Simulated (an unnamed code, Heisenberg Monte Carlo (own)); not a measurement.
# From J_ij to an ordering temperature, by hand: MnSe in P6_3/mmc, not its usual structure

The couplings of MnSe in P6_3/mmc, not its usual structure come from one DFT run. What ordering temperature do they give in mean field, and can the program's values be reproduced by hand?

Program: the unnamed code. Level of theory: r²SCAN with U = 2 eV on Mn d; plane-wave spin-polarised DFT, collinear, default PAW files, exchange couplings from one run's states. Results are calculated unless marked as measured.

In doubt: couplings from runs with rigid moments are approximate, which bears on exchange couplings and what follows from them; warnings of the run leave room for a lower electronic state (unnamed code), so energies may not be the lowest and differences between runs may mislead.

### 1. Starting point

It takes space group P6_3/mmc (No. 194, hexagonal). The conventional cell has a = 3.859 Å, b = 3.859 Å, c = 5.972 Å, α = 90.00°, β = 90.00°, γ = 120.00°. Mn has 6 Se at 2.68 Å and 2 Mn at 2.99 Å nearest. Nearest to Se lie 6 Mn at 2.68 Å. Farther neighbours and most contacts between anions are not listed.

Structure file:

```cif
data_structure
_symmetry_space_group_name_H-M 'P6_3/mmc'
_symmetry_Int_Tables_number 194
_cell_length_a 3.8594
_cell_length_b 3.8594
_cell_length_c 5.9724
_cell_angle_alpha 90.000
_cell_angle_beta 90.000
_cell_angle_gamma 120.000
_cell_volume 77.04
loop_
_atom_site_label
_atom_site_type_symbol
_atom_site_symmetry_multiplicity
_atom_site_Wyckoff_symbol
_atom_site_fract_x
_atom_site_fract_y
_atom_site_fract_z
_atom_site_occupancy
Mn1 Mn 2 a 0.00000 0.00000 0.00000 1
Se1 Se 2 d 0.66667 0.33333 0.25000 1
```

### 2. What the run gave

Contents of input.yaml:

```yaml
crystal:
  lattice:
    - [3.8593697997, 0.0, 0.0]
    - [-1.9296848998, 3.3423122891, 0.0]
    - [0.0, 0.0, 5.972411]
  atoms:
    - { symbol: Mn, position: [0.0, 0.0, 0.0], spin: 4.4 }
    - { symbol: Mn, position: [0.0, 0.0, 0.5], spin: -4.4 }
    - { symbol: Se, position: [0.66666667, 0.33333333, 0.25] }
    - { symbol: Se, position: [0.33333333, 0.66666667, 0.75] }
magnetization:
  spin_polarized: true
kpoints:
  mp_grid: { grid: [10, 10, 6] }
  band_path:
    path:
      - [0.0, 0.0, 0.0]
      - [0.5, 0.0, 0.0]
      - [0.3333333333, 0.3333333333, 0.0]
      - [0.0, 0.0, 0.0]
      - [0.0, 0.0, 0.5]
      - [0.5, 0.0, 0.5]
      - [0.3333333333, 0.3333333333, 0.5]
    npoints: 11
hamiltonian:
  xc: r2scan
  hubbard:
    sites: [{ species: Mn, l: d, u_eff: 2.0, starting_ns: occupation_matrices }]
scf:
  occupations: { method: fermi_dirac, width: 0.1 }
  lower_state_search: "off"
output:
  write_bands: true
  eigenstates:
    nscf_kmesh: { grid: [10, 10, 6] }
    top_band: c62
    exchange_couplings: { magnetic: [{ species: Mn }] }
checkpoint:
  read: ground.run
```

Run with:

```console
> dft run input.yaml --threads 2 --pin off --max-ram 5120MiB --backend cpu --events-out ev --progress --plain --runs-dir out
```

Numbers of over 12 decimals in the logs are rounded to 6 here.

Output:

```text
[...]
k-point 1 ↑: bands = [... 27 lower, 9.4956, 10.0561, 10.4647, 10.4647, 13.6401, 13.9535, 13.9535, 14.6728, ... 8 higher]
  k-point 2 ↑: bands = [... 27 lower, 9.1652, 9.1652, 10.8606, 10.8606, 13.3536, 13.8659, 13.8659, 15.0046, ... 8 higher]
  k-point 71 ↓: bands = [... 27 lower, 7.4880, 7.6036, 10.1653, 10.2653, 13.9140, 14.3081, 14.5316, 14.9393, ... 8 higher]
Occupation matrices written to <dir>
[key lines of the parts left out:]
SCF converged after 16 iterations
Magnetization: 0.0000 μB (31.0000 up, 31.0000 down)
Free energy (F): -18767.046891 eV
Fermi energy:    11.935189 eV
```

Elapsed: 2 min, on 2 threads of Arm Neoverse V2, shared host; peak memory 1.3 GiB; 4 min of CPU time.

No rotation is typed; constrained moments failed or did not fit here, and the run fell back to rigid ones.

This run about the antiferromagnetic state, at rigid moments, gave the couplings below. The convention is E = −Σ J_ij e_i·e_j over ordered pairs of unit vectors, so every pair counts twice and J > 0 favours parallel moments. The Mn atoms that carry the moments see the same couplings, so one of them stands for all; s is +1 for neighbours whose moment is parallel in this state and −1 for opposed ones.

```csv
distance (Å),neighbours z,s,J (meV)
2.99,2,-1,-18.8
3.86,6,+1,-0.599
4.88,12,-1,-2.98
5.97,2,+1,0.093
6.68,6,+1,-0.0614
```

Shells beyond 6.68 Å are left out: from this cut on the running sum stays, over the next shells, within 2.5 % of the sum out to 11.8 Å, so closeness to the program's value is partly built in; the exercise shows the formula.

### 3. Mean-field temperature

In mean field each spin sees h = 2 J₀ m along its own direction, with J₀ = Σ z s J (the 2 comes from counting each pair twice). For classical unit spins m = coth x − 1/x with x = h/k_BT, which is x/3 for small x, so order sets in at k_BT = 2 J₀/3.

| distance (Å) | z × s × J | term (meV) | running J₀ (meV) | 2 J₀/3k_B (K) |
| --- | --- | --- | --- | --- |
| 2.99 | 2 × (-1) × (-18.8) | 37.6 | 37.6 | 291 |
| 3.86 | 6 × (+1) × (-0.599) | -3.59 | 34.0 | 263 |
| 4.88 | 12 × (-1) × (-2.98) | 35.8 | 69.8 | 540 |
| 5.97 | 2 × (+1) × (0.093) | 0.186 | 70.0 | 541 |
| 6.68 | 6 × (+1) × (-0.0614) | -0.368 | 69.6 | 538 |

With k_B = 0.08617 meV/K: T = 2 × 69.58 / (3 × 0.08617) = 538 K. The program, summing all shells, gives 527 K.

### 4. A check against total energies

The energy of a collinear order is −Σ z s J a spin, with the signs s of that order. Summed by program over every pair out to 11.8 Å, against the free energies of self-consistent runs at a smearing of 0.1 eV (meV a magnetic atom, above «antiferro +−»; q in fractions of the reciprocal vectors of the smallest cell):

| typed order | from the couplings | self-consistent | largest moment (μB) |
| --- | --- | --- | --- |
| antiferro q=(0,1/2,0) +−−+ | 39.4 | 42.5 | 4.45 |
| antiferro q=(0,0,1/2) +−+− | 70.1 | 61.9 | 4.46 |
| antiferro q=(0,1/2,1/2) +−+− | 69.0 | 62.4 | 4.45 |
| antiferro q=(0,1/2,0) +−+− | 93.5 | 81.1 | 4.44 |
| ferro ++ | 153 | 146 | 4.52 |

### 5. Summary of results

| Quantity | Value |
| --- | --- |
| J₀ from the table | 69.6 meV |
| mean-field temperature by hand | 538 K |
| mean-field temperature of the program | 527 K |

In words: The table gives J₀ = 69.6 meV and a mean-field temperature of 538 K, 2.1 % from the program's value. Summed by distance, the neighbours at 2.99 Å support the order most, with 37.6 meV. The negative terms, 2 of 5, work against the order and lower J₀ by 3.96 meV together. The couplings miss the energies of the other orders by up to 15 %; leaving out the last 1 Å of pairs moves the sums by up to 0.621 meV. Fluctuations lower the estimate: 361 K by Tyablikov, 360 K by Monte Carlo (own code), smoothed heat-capacity peak and 394 K by its susceptibility peak, against 527 K in mean field.

Caveats: In sibling runs with other settings (Hund's J and double counting; 2 of 2 at rigid moments) the mean-field temperature, where this order stays the lowest by its couplings, runs from 532 to 731 K. This exercise is set only for crystals whose listed pairs give the program's mean-field value within 4 %, so that agreement is no test of the method. Temperatures are for classical spins of fixed length. Couplings at rigid moments can miss size and sign. The cell is a computed entry of a database, at its computed volume; whether it is the phase that this substance takes at low temperature was not checked, so the results belong to this structure alone. The program's own search for lower states was off in the run that this rests on.

[Logs and program files are shortened in this print: banners, set-up blocks, solver, clock and traceback lines can be left out without a mark of their own.]

[Logs are printed without paths, hosts, clocks, repeated set-up lines and the standing remarks that a program may print on its own settings, such as how far it seeks lower states.]

[Hosts, paths, dates, database ids (printed as entryN), source tags and the programs' standing remarks are cut or masked in the printed files.]

[Where a cell is said to come from a database of computed structures, the database is the Materials Project.]
